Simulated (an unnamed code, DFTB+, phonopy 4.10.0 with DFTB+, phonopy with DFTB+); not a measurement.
# NaB (Fm-3m): a ladder of cost for phonons, part 2 of 3

What does a cheap method lose on the vibrations of NaB (Fm-3m)?

unnamed code; DFT LDA, scalar-relativistic, plane waves, PAW (first level; the others are named where they enter).

So far. Step 4 (Relaxing the cell and atoms): Little changed from the start: no atom moved by 0.005 Å and no cell edge by 0.1 %. Step 5 (Tight relaxation): The pressure is down to 0.003 GPa, small enough for phonons.

### 6. Reference phonons by linear response

Linear response needs no supercell and no finite shift, so it serves as the reference.

input.yaml

```yaml
crystal:
  lattice:
    - [-2.603472426, 0.0, 2.603472426]
    - [0.0, 2.603472426, 2.603472426]
    - [-2.603472426, 2.603472426, 0.0]
  atoms:
    - { symbol: Na, position: [0.0, 0.0, 0.0] }
    - { symbol: B, position: [0.5, 0.5, 0.5] }
kpoints:
  mp_grid: { grid: [12, 12, 12] }
hamiltonian:
  xc: lda
scf:
  occupations: { method: methfessel_paxton, width: 0.15 }
output:
  eigenvalues: true
phonons:
  method: dfpt
  qmesh: [3, 3, 3]
  temperatures: { t_max: 1000, t_step: 50 }
  qpath:
    path:
      - [[0.0, 0.0, 0.0], [0.0, 0.5, 0.5], [0.0, 0.625, 0.375]]
      - [[-0.375, 0.375, 0.0], [0.0, 0.0, 0.0], [0.0, 0.5, 0.0], [-0.25, 0.5, 0.25], [0.0, 0.5, 0.5]]
    npoints: 12
```

Started as:

```
dft run input.yaml --threads 2 --pin off --max-ram 5120MiB --backend cpu --events-out ev --progress --plain --runs-dir out
```

Numbers of over 12 decimals in the logs are rounded to 6 here.

Log:

```text
[...]
Crystal: 2 atoms, lattice volume = 35.293 Å³
Basis set: ecut = 420 eV, 701 PW (Γ), exchange–correlation on 50×50×50 points (8 copies of the dense FFT grid, shifted against one another)
Bands: 10, of which v1, the nominal top of the filled ones, is band 6 counted from 1 (5 counted from 0)
Symmetry: 48 space group operations
k-points: 72 of 1728
[...]
SCF iter   1: F=—  HF=-1612.474033 eV  |F-HF|=—  |Δ(HF+E_count)|=         —  Δρ=7.51e-3  dr2=1.09e-2  ethr=1.77e-3  ⟨swp⟩=4.9  Hψ=3956  notcnv=0
[...]
SCF iter   7: F=-1612.466305 eV  HF=-1612.466305 eV  |F-HF|=2.27e-13  |Δ(HF+E_count)|=  1.82e-10  S|Δr|=    0.00e0  Δρ=3.46e-8  dr2=1.65e-13  ethr=1.00e-12  ⟨swp⟩=5.9  Hψ=2836  notcnv=0
SCF 1 converged in 7 iterations: F = -1612.466305 eV  dr2 = 1.65e-13
[...]
SCF iter   4: F=-1612.466305 eV  HF=-1612.466305 eV  |F-HF|=5.00e-12  |Δ(HF+E_count)|=  1.84e-11  S|Δr|=    0.00e0  Δρ=1.44e-7  dr2=3.00e-12  ethr=1.00e-12  ⟨swp⟩=1.0  Hψ=1825  notcnv=0
SCF 2 converged in 4 iterations: F = -1612.466305 eV  dr2 = 3.00e-12
phonons: the bands overlap, so this run is a metal and interpolates without the dipole-dipole term. If the crystal is really an insulator or semiconductor, its LO-TO splitting is missing
NSCF: frozen V_eff on 72 k-points
[...]
DFPT response loops at q = (0, 0, 0) (fractional): preconditioner auto → Kerker (q_TF=auto, 2.279 Å⁻¹) (partly filled bands, converged f_vac=0.000); β = 1.00, the filter's whole step (`scf.mixing.beta` (0.50) is not read by the response loops under this deck's `scf.mixing.preconditioner`; to damp them name `kerker` or `kerker_dos`, under which they read `scf.mixing.beta`, and type it under 1.00, their step now; both keys bind the ground state too); Broyden in place of MSR1
[...]
SCF converged after 7 iterations
[...]
Free energy (F): -1612.466305 eV
[...]
Internal energy: -1612.463920 eV  (E = F + TS)
E sigma→0 (E₀):  -1612.465709 eV
Entropy (-TS):   -0.002385 eV (-1.192 meV/atom)
Fermi energy:    3.082173 eV
[...]
--- Band table (eV; the first three rows and the last of 72) ---
[...]
--- Phonons (Γ-DFPT): 2 representative perturbations + reference (Σ response iterations 6) ---
  ASR residual: 1.478e-5 → 0.000e0 eV/Å²; symmetrization residual: 1.171e-6 eV/Å²
  ASR residual per site (eV/Å²): 1.48e-5 3.81e-6
  Γ frequencies (cm⁻¹): 0.00 0.00 0.00 320.05 320.05 320.05
--- Phonons (arbitrary-q DFPT): 4 irreducible q on the 3×3×3 mesh ---
  q = [0.0000, 0.0000, 0.0000] (star 1, of the zone-centre solve; hermiticity 8.46e-7, symmetrization 7.90e-13): -0.00 0.00 0.00 320.05 320.05 320.05
  q = [0.0000, 0.0000, 0.3333] (star 8, 2 solved perturbations on 936 of 1728 k-point pairs; hermiticity 5.87e-7, symmetrization 6.59e-12): 62.52 147.84 147.84 243.55 278.59 278.59
  q = [0.0000, 0.3333, 0.3333] (star 6, 4 solved perturbations in 1608 linear systems a pass and spin channel, the states on 510 of 1728 k-point pairs; hermiticity 7.01e-7, symmetrization 3.24e-11): -110.54 -110.54 25.96 266.70 313.81 313.81
[...]
sum rule: each row above includes the acoustic sum rule's correction from the zone centre's row sums; it moved no ω² by more than (0.42 cm⁻¹)²
  mesh force constants: q→R imaginary residual 2.66e-16; ASR residual 1.478e-5 → 0.000e0 eV/Å²; symmetrization residual 3.109e-15 eV/Å²
  interpolated dispersion: 74 rows × 6 modes
  density of states and harmonic sums: on the 21×21×21 q-mesh, interpolated from the force constants of a 3×3×3 supercell (no non-analytic term)
  largest difference from the sums on the solved wave vectors: F 1.26e-1 eV, S 1.69e-4 and C_V 4.52e-5 eV/K
  zero-point energy: 0.064066 eV/cell   skipped modes (ω ≤ 0): 424, of them read as no rigid motion or as one in doubt: 421 (1.493e0 modes/cell left out, lowest -182.68 cm⁻¹)   left out of the sums: 2.49e-1 of the cell's modes: C_V's classical limit lies that fraction below 3 k_B per atom; for a crystal, a wire or a layer, F and S can be off by more, and a phonons.interpolated_qmesh denser along its periods is the remedy for the sampling
```

Run time: 90 s. Hardware: 2 threads of Intel Xeon Platinum 8259CL at 2.50GHz (Skylake/Cascade Lake), shared host; peak memory 1 GiB; 2.9 min of CPU time.

Worked out from the results:

```
sum-rule residual before enforcement                               : 1.48e-5 eV/Å²
lowest frequency on the path                                       : -183.3 cm⁻¹
share of modes beyond 3i cm⁻¹ on the dense interpolated mesh       : 0.2486
highest optical zone-centre mode (no LO-TO term)                   : 320.1 cm⁻¹
lowest optical zone-centre mode                                    : 320.1 cm⁻¹
lowest mode on the q mesh (acoustic ones at the zone centre apart) : -155.8 cm⁻¹
```

Frequencies (cm⁻¹) at each irreducible wavevector; negative means imaginary. Frequencies by wavevector:

```csv
q (fractions),star,mode 1,mode 2,mode 3,mode 4,mode 5,mode 6
0 0 0,1,0,0,0,320.1,320.1,320.1
0 0 0.3333,8,62.52,147.8,147.8,243.6,278.6,278.6
0 0.3333 0.3333,6,-110.5,-110.5,25.96,266.7,313.8,313.8
0 0.3333 -0.3333,12,-155.8,60.44,121.5,251.6,285.2,311.9
```

No LO-TO term; unit eigenvectors of the mass-weighted matrix. The modes at Γ (shares of kinetic energy by element, %):

```csv
mode,frequency (cm⁻¹),symmetry,Na %,B %
1,0.0,T1u,68,32
2,0.0,T1u,68,32
3,0.0,T1u,68,32
4,320.0,T1u,32,68
5,320.0,T1u,32,68
6,320.0,T1u,32,68
```

Displacements in mode 6 (320.0 cm⁻¹), the largest set to 1:
```
Na1 -0.47  0.08 -0.07
B2   1.00 -0.18  0.14
```

The lowest mode on the 3×3×3 mesh, acoustic ones at Γ apart, is imaginary, 156i cm⁻¹.

### 7. Displaced cells, DFTB+ GFN1-xTB

Moving one atom of a 3×3×3 supercell by 0.03 Å and reading all forces gives a row of force constants; symmetry keeps the number of cells small. Extended tight binding keeps a minimal basis and fitted matrix elements, to save cost against DFT; its parameters were fitted to molecules.

This step: GFN1-xTB tight binding, periodic (DFTB+ 25.1).

forces.py

```python
import os
import numpy as np
from ase.io import read, write
from ase.units import Rydberg
from ase.calculators.dftb import Dftb
from glob import glob

def calculator(label):
    return Dftb(label=label, directory=label, kpts={'size': (4, 4, 4), 'gamma': True}, Hamiltonian_='xTB', Hamiltonian_Method='GFN1-xTB', Hamiltonian_SCCTolerance=1e-8, Hamiltonian_MaxSCCIterations=200, Hamiltonian_Filling='Fermi { Temperature [K] = 1160 }', Hamiltonian_Mixer='Broyden { MixingParameter = 0.1 }')

forces = []
for name in sorted(glob('POSCAR-*')):
    atoms = read(name, format='vasp')
    atoms.calc = calculator(name.replace('POSCAR', 'disp'))
    forces.append(atoms.get_forces())
    print(name, 'energy', round(atoms.get_potential_energy(), 6), 'eV  largest force', round(float(abs(forces[-1]).max()), 5), 'eV/A', flush=True)
np.save('forces.npy', np.array(forces))
```

POSCAR

```
Na B 
 1.0000000000000000
    -2.6034724260131852    0.0000000000000000    2.6034724260131852
    -0.0000000000000000    2.6034724260131852    2.6034724260131852
    -2.6034724260131852    2.6034724260131852    0.0000000000000000
 Na  B  
   1   1
Direct
 -0.0000000000000000  0.0000000000000000 -0.0000000000000000
  0.5000000000000000  0.5000000000000000  0.5000000000000000
```

displace.py

```python
import phonopy
from phonopy.interface.calculator import read_crystal_structure, write_supercells_with_displacements
cell, info = read_crystal_structure('POSCAR', interface_mode='vasp')
ph = phonopy.Phonopy(cell, supercell_matrix=[3, 3, 3], primitive_matrix='P')
ph.generate_displacements(distance=0.03)
write_supercells_with_displacements('vasp', ph.supercell, ph.supercells_with_displacements)
ph.save('phonopy_disp.yaml')
print(len(ph.supercells_with_displacements), 'displaced supercells of', len(ph.supercell), 'atoms')
```

Started as:

```
python displace.py
OMP_NUM_THREADS=2 python forces.py
```

Log:

```text
POSCAR-001 energy -1175.517833 eV  largest force 0.01439 eV/A
POSCAR-002 energy -1175.518288 eV  largest force 0.01437 eV/A
```

The largest force component is 0.014 eV/Å.

### 8. Force constants by phonopy, DFTB+ GFN1-xTB

Forces over shifts give the constants, symmetry fills in the rest, and the drift of the forces is removed so that the acoustic modes vanish at Γ. Only wavevectors that fit the supercell are exact.

phonons.py

```python
import numpy as np
import phonopy

ph = phonopy.load('phonopy_disp.yaml', produce_fc=False, is_nac=False)
f = np.load('forces.npy')
ph.forces = f - f.mean(axis=1, keepdims=True)
ph.produce_force_constants()
ph.symmetrize_force_constants()
ph.run_mesh([3, 3, 3], is_gamma_center=True)
m = ph.get_mesh_dict()
for q, w, x in zip(m['qpoints'], m['weights'], m['frequencies']):
    print('q', np.round(q, 4), 'weight', w, 'THz', np.round(x, 3))
ph.run_mesh([15, 15, 15], is_gamma_center=True)
ph.run_thermal_properties(temperatures=[100, 300], cutoff_frequency=0.05)
for t, F, S, C in zip(*ph.thermal_properties.thermal_properties):
    print(f'T {t:.0f} K  F {F:.3f} kJ/mol  S {S:.3f} J/K/mol  Cv {C:.3f} J/K/mol')
```

Started as:

```
python phonons.py
```

Log:

```text
<dir> DeprecationWarning: get_mesh_dict() is deprecated. Use the mesh property to access the Mesh result object; its qpoints, weights, frequencies, eigenvectors, and group_velocities attributes replace the dict keys.
  m = ph.get_mesh_dict()
q [0. 0. 0.] weight 1 THz [-0.     0.     0.     6.121  6.121  6.121]
q [0.3333 0.     0.    ] weight 8 THz [-5.979 -2.623 -2.623  2.956  3.227  3.227]
q [0.3333 0.3333 0.    ] weight 6 THz [-5.642 -2.868 -2.868  2.993  5.591  5.591]
q [-0.3333  0.3333  0.    ] weight 12 THz [-5.833 -4.633 -3.547  2.71   3.139  5.162]
T 100 K  F 1.546 kJ/mol  S 14.817 J/K/mol  Cv 17.369 J/K/mol
T 300 K  F -4.006 kJ/mol  S 37.493 J/K/mol  Cv 22.493 J/K/mol
```

Worked out from the results:

| Quantity | Value |
| --- | --- |
| share of modes beyond 3i cm⁻¹ on the dense interpolated mesh | 0.5271 |
| lowest frequency on the path | -242.6 cm⁻¹ |
| highest optical zone-centre mode (no LO-TO term) | 204.2 cm⁻¹ |
| lowest optical zone-centre mode | 204.2 cm⁻¹ |
| lowest mode on the q mesh (acoustic ones at the zone centre apart) | -199.4 cm⁻¹ |

No LO-TO term; unit eigenvectors of the mass-weighted matrix. The modes at Γ (shares of kinetic energy by element, %):

```csv
mode,frequency (cm⁻¹),symmetry,Na %,B %
1,0.0,T1u,68,32
2,0.0,T1u,68,32
3,0.0,T1u,68,32
4,204.2,T1u,32,68
5,204.2,T1u,32,68
6,204.2,T1u,32,68
```

Frequencies (cm⁻¹) at each irreducible wavevector; negative means imaginary. Frequencies by wavevector:

```csv
q (fractions),star,mode 1,mode 2,mode 3,mode 4,mode 5,mode 6
0 0 0,1,0,0,0,204.2,204.2,204.2
0.3333 0 0,8,-199.4,-87.48,-87.48,98.59,107.6,107.6
0.3333 0.3333 0,6,-188.2,-95.68,-95.68,99.83,186.5,186.5
-0.3333 0.3333 0,12,-194.6,-154.5,-118.3,90.4,104.7,172.2
```

Phonopy, no LO-TO term. Phonon branches along the path, in cm⁻¹:

```csv
point,branch 1,branch 2,branch 3,branch 4,branch 5,branch 6
Γ,0,0,0,204,204,204
halfway,-160,-76,-76,41,192,192
X,-186,-115,-115,170,182,182
halfway,-182,-133,-118,165,170,170
U,-171,-168,-121,124,137,170
jump to K,-171,-168,-121,124,137,170
halfway,-176,-88,-73,78,86,189
Γ,0,0,0,204,204,204
halfway,-151,-75,-75,131,149,149
L,-243,-83,-83,-44,-44,61
halfway,-214,-136,-108,-22,124,138
W,-154,-154,-151,-28,172,172
halfway,-177,-137,-128,130,170,178
X,-186,-115,-115,170,182,182
```

The phonon branches as a text plot (rows in cm⁻¹):

```
    195 |*********              **********
    176 |  *      **************   **    **              ********
    158 |          **   *         **      ***          ***
    139 |   *            *        *         **        *       *
    120 |         *       **     *           *       **      *
    102 |    *   *        **     *            *     **
     83 |                   *   *              *   *
     65 |       *              *                *** *       *
     46 |     **             **                 *
     27 |                      *                   *
      9 |*                             *
    -10 | *                          **                    *
    -29 | **                  *     *** *         *********
    -47 |   **                     *    ***      *
    -66 |  *  *                **** *    * **
    -84 |   *  **             * *  *         *******
   -103 |    *   ***         * *          *        ****
   -122 |           ********* *   *        *         * **     ***
   -140 |     *         *   **   *                    ** *  ***
   -159 |      *         ***                *           *****
   -177 |       *    *****      *            *          **   ****
   -196 |        ****     ***  *              *        *
   -215 |                    **                *     **
   -233 |                                       *****
         Γ           X  U|K            Γ         L        W     X
```

The phonon density of states has structure finer than the step of the table below, so its rows give means over 20 cm⁻¹, whole bins alone (the curve runs from -252 to 220 cm⁻¹). Peaks (cm⁻¹: height): B -192.2: 0.0199, -115.0: 0.0244, 113.5: 0.00563, 175.8: 0.0136; Na -115.0: 0.0124, -23.0: 0.00772, 39.3: 0.0114, 86.8: 0.0118, 110.5: 0.0135, 169.8: 0.0256.

Phonopy on the run's constants, 19x19x19 mesh, Gaussian sigma 3.4 cm-1. Table of phonon density of states by wavenumber; means over each step; values in 1/cm⁻¹/cell:

```csv
wavenumber (cm⁻¹),B,Na
-240,0.00191,3.1e-5
-220,0.00795,2.9e-4
-200,0.0166,0.00122
-180,0.0125,0.00158
-160,0.00630,0.00135
-140,0.0122,0.00415
-120,0.0212,0.0101
-100,0.0167,0.00915
-80,0.0101,0.00746
-60,0.00272,0.00380
-40,8.3e-4,0.00307
-20,3.3e-4,0.00579
0,1.0e-4,0.00149
20,1.6e-4,0.00350
40,6.9e-4,0.00933
60,0.00114,0.00892
80,0.00219,0.00998
100,0.00253,0.00927
120,0.00405,0.0105
140,0.00573,0.0122
160,0.00910,0.0185
180,0.0116,0.0160
200,0.00341,0.00231
```

The thermal lines of the log leave the imaginary modes out and are not taken as results.

The highest mode goes from 320 cm⁻¹ in the first level to 204 cm⁻¹ in the same cell, which was relaxed with LDA and not with GFN1-xTB.

### 9. The two compared: unnamed-code LDA and DFTB+ GFN1-xTB

Modes are matched by rank at each shared wavevector, so modes of unlike symmetry can be paired where their order differs.

Worked out from the results:

```
root-mean-square difference             : 163.8 cm⁻¹
largest difference                      : 261.9 cm⁻¹
root-mean-square difference on the path : 156.7 cm⁻¹
largest difference on the path          : 346.1 cm⁻¹
```

The 12 of 21 modes that differ most. Frequencies side by side:

```csv
q (reciprocal lattice),mode,unnamed-code LDA (cm⁻¹),DFTB+ GFN1-xTB (cm⁻¹)
0 0 0.3333,1,62.52,-199.4
0 0 0.3333,2,147.8,-87.48
0 0 0.3333,3,147.8,-87.48
0 0 0.3333,4,243.6,98.59
0 0 0.3333,5,278.6,107.6
0 0 0.3333,6,278.6,107.6
0 0.3333 0.3333,4,266.7,99.83
0 0.3333 -0.3333,2,60.44,-154.5
0 0.3333 -0.3333,3,121.5,-118.3
0 0.3333 -0.3333,4,251.6,90.4
0 0.3333 -0.3333,5,285.2,104.7
0 0.3333 -0.3333,6,311.9,172.2
```

Lines: unnamed-code LDA. The phonon branches at the labelled points (cm⁻¹):

```csv
point,branch 1,branch 2,branch 3,branch 4,branch 5,branch 6
Γ,0,0,0,320,320,320
halfway,-91,-91,184,219,315,315
X,-183,-126,-126,309,313,313
halfway,-179,-115,-104,304,309,310
U,-167,-70,53,277,298,311
K,-167,-70,53,277,298,311
halfway,-100,135,171,235,270,315
Γ,0,0,0,320,320,320
halfway,44,113,113,272,295,295
L,88,190,190,206,252,252
halfway,-112,35,196,209,288,296
W,-155,-155,195,216,312,312
halfway,-175,-135,36,287,310,313
X,-183,-126,-126,309,313,313
```

The same for DFTB+ GFN1-xTB:

```csv
point,branch 1,branch 2,branch 3,branch 4,branch 5,branch 6
Γ,0,0,0,204,204,204
X,-186,-115,-115,170,182,182
U,-171,-168,-121,124,137,170
K,-171,-168,-121,124,137,170
Γ,0,0,0,204,204,204
L,-243,-83,-83,-44,-44,61
W,-154,-154,-151,-28,172,172
X,-186,-115,-115,170,182,182
```

The first set of phonon branches as a text plot (rows in cm⁻¹):

```
    308 |***********************************           **********
    285 |   *     *     *****    ***       ****     ***      **
    261 |    *   *        ** *****          ** ******       *
    238 |     * *           *   *             **
    215 |      *             * *                **   *******
    191 |     **              **                 ***********
    168 |                    ** *              **  *
    144 |    *              *  ***            *     *       *
    121 |   *   *            *   **         **
     97 |                 ***     **       *     *   *
     74 |  *                       *      *   *** *          *
     50 | *                         *    *  **     *
     27 |        *        **         ** ****          *
      4 |*               *             **
    -20 | *                          **             *
    -43 |  **                      **
    -67 |    **                   *                           *
    -90 |      **       **      **                   *
   -114 |        **** ***      *                      **       **
   -137 |            *       **                        ***  *****
   -161 |          *     ****                            *****
   -184 |           *****                                     ***
   -207 |
   -231 |
         Γ           X   K             Γ         L        W     X
```

Differences on the mesh leave out the acoustic modes at Γ and count each listed wavevector once.

The largest difference on the solved modes is 261.9 cm⁻¹, 82 % of the first level's highest frequency, between 63 and 199i cm⁻¹ as paired by rank.

### 10. The level's own cell, DFTB+ GFN1-xTB

A level has its own equilibrium cell, which is sought here; levels that aren't relaxed below take the first one's cell. 

relax.py

```python
import os
import numpy as np
from ase.io import read, write
from ase.units import Rydberg
from ase.calculators.dftb import Dftb
from ase.constraints import FixSymmetry
from ase.optimize import BFGS
from ase.filters import FrechetCellFilter

def calculator(label):
    return Dftb(label=label, directory=label, kpts={'size': (12, 12, 12), 'gamma': True}, Hamiltonian_='xTB', Hamiltonian_Method='GFN1-xTB', Hamiltonian_SCCTolerance=1e-8, Hamiltonian_MaxSCCIterations=200, Hamiltonian_Filling='Fermi { Temperature [K] = 1160 }', Hamiltonian_Mixer='Broyden { MixingParameter = 0.1 }')

atoms = read('POSCAR')
atoms.set_constraint(FixSymmetry(atoms))
atoms.calc = calculator('relax')
opt = BFGS(FrechetCellFilter(atoms), trajectory='relax.traj')
if not opt.run(fmax=0.002, steps=60):
    raise RuntimeError('relaxation not converged')
print('cell', atoms.cell.cellpar().round(4), 'volume per atom', round(atoms.get_volume() / len(atoms), 4))
atoms.set_constraint()
if not os.environ.get('OMPI_COMM_WORLD_RANK', '0').strip('0'):
    write('POSCAR_relaxed', atoms, format='vasp', direct=True, parallel=False)
```

POSCAR is that of step 7.

Started as:

```
OMP_NUM_THREADS=2 python relax.py
```

Log:

```text
[clock times left out]
Step          Energy          fmax
BFGS:    0      -43.537709        0.307370
BFGS:    1      -43.542013        0.323535
BFGS:    2      -43.711898        0.988144
[...]
BFGS:   10      -43.903201        0.002751
BFGS:   11      -43.903196        0.000063
cell [ 3.3362  3.3362  3.3362 60.     60.     60.    ] volume per atom 13.1284
```

Step by step:

```csv
step,energy less that of the first step (eV),volume (Å³)
1,0.0000,35.29
2,-0.0043,35.06
3,-0.1742,30.73
4,-0.3078,25.26
5,-0.3071,28.66
6,-0.3466,27.63
7,-0.3599,26.86
8,-0.3655,26.19
9,-0.3650,26.37
10,-0.3655,26.27
11,-0.3655,26.25
12,-0.3655,26.26
```

```csv
"conventional cell, symmetrised",before,after,change
a (Å),5.207,4.718,-9.4 %
b (Å),5.207,4.718,-9.4 %
c (Å),5.207,4.718,-9.4 %
volume (Å³/atom),17.65,13.13,-25.6 %
```

The relaxed structure:

```xyz
2
Lattice="-2.3591 0.0000 2.3591 0.0000 2.3591 2.3591 -2.3591 2.3591 0.0000" Properties=species:S:1:pos:R:3 pbc="T T T"
Na    0.0000    0.0000    0.0000
B    -2.3591    2.3591    2.3591
```

Worked out from the results:

| Item | Value |
| --- | --- |
| volume per atom | 13.13 Å³ |

Its volume is 25.6 % below that of the first level.

### 11. Displaced cells, DFTB+ GFN1-xTB (own cell)

forces.py is that of step 7.

POSCAR

```
Na B 
 1.0000000000000000
    -2.3590531000000006    0.0000000000000000    2.3590531000000006
     0.0000000000000000    2.3590531000000010    2.3590531000000001
    -2.3590531000000006    2.3590531000000010    0.0000000000000000
 Na  B  
   1   1
Direct
 -0.0000000000000000  0.0000000000000000 -0.0000000000000000
  0.5000000000000002  0.5000000000000002  0.4999999999999998
```

displace.py is that of step 7.

Started as:

```
python displace.py
OMP_NUM_THREADS=2 python forces.py
```

Log:

```text
POSCAR-001 energy -1185.383553 eV  largest force 0.15191 eV/A
```

The run was cut off at its time limit.

The time allotted to this level ran out, so this level gives no phonons.

[end of part 2 of 3]

[Host names and launcher messages were left out of these logs when they were recorded.]

[Logs are printed without paths, hosts, clocks, repeated set-up lines and the standing remarks that a program may print on its own settings, such as how far it seeks lower states.]

[Hosts, paths, dates, database ids (printed as entryN), source tags and the programs' standing remarks are cut or masked in the printed files.]
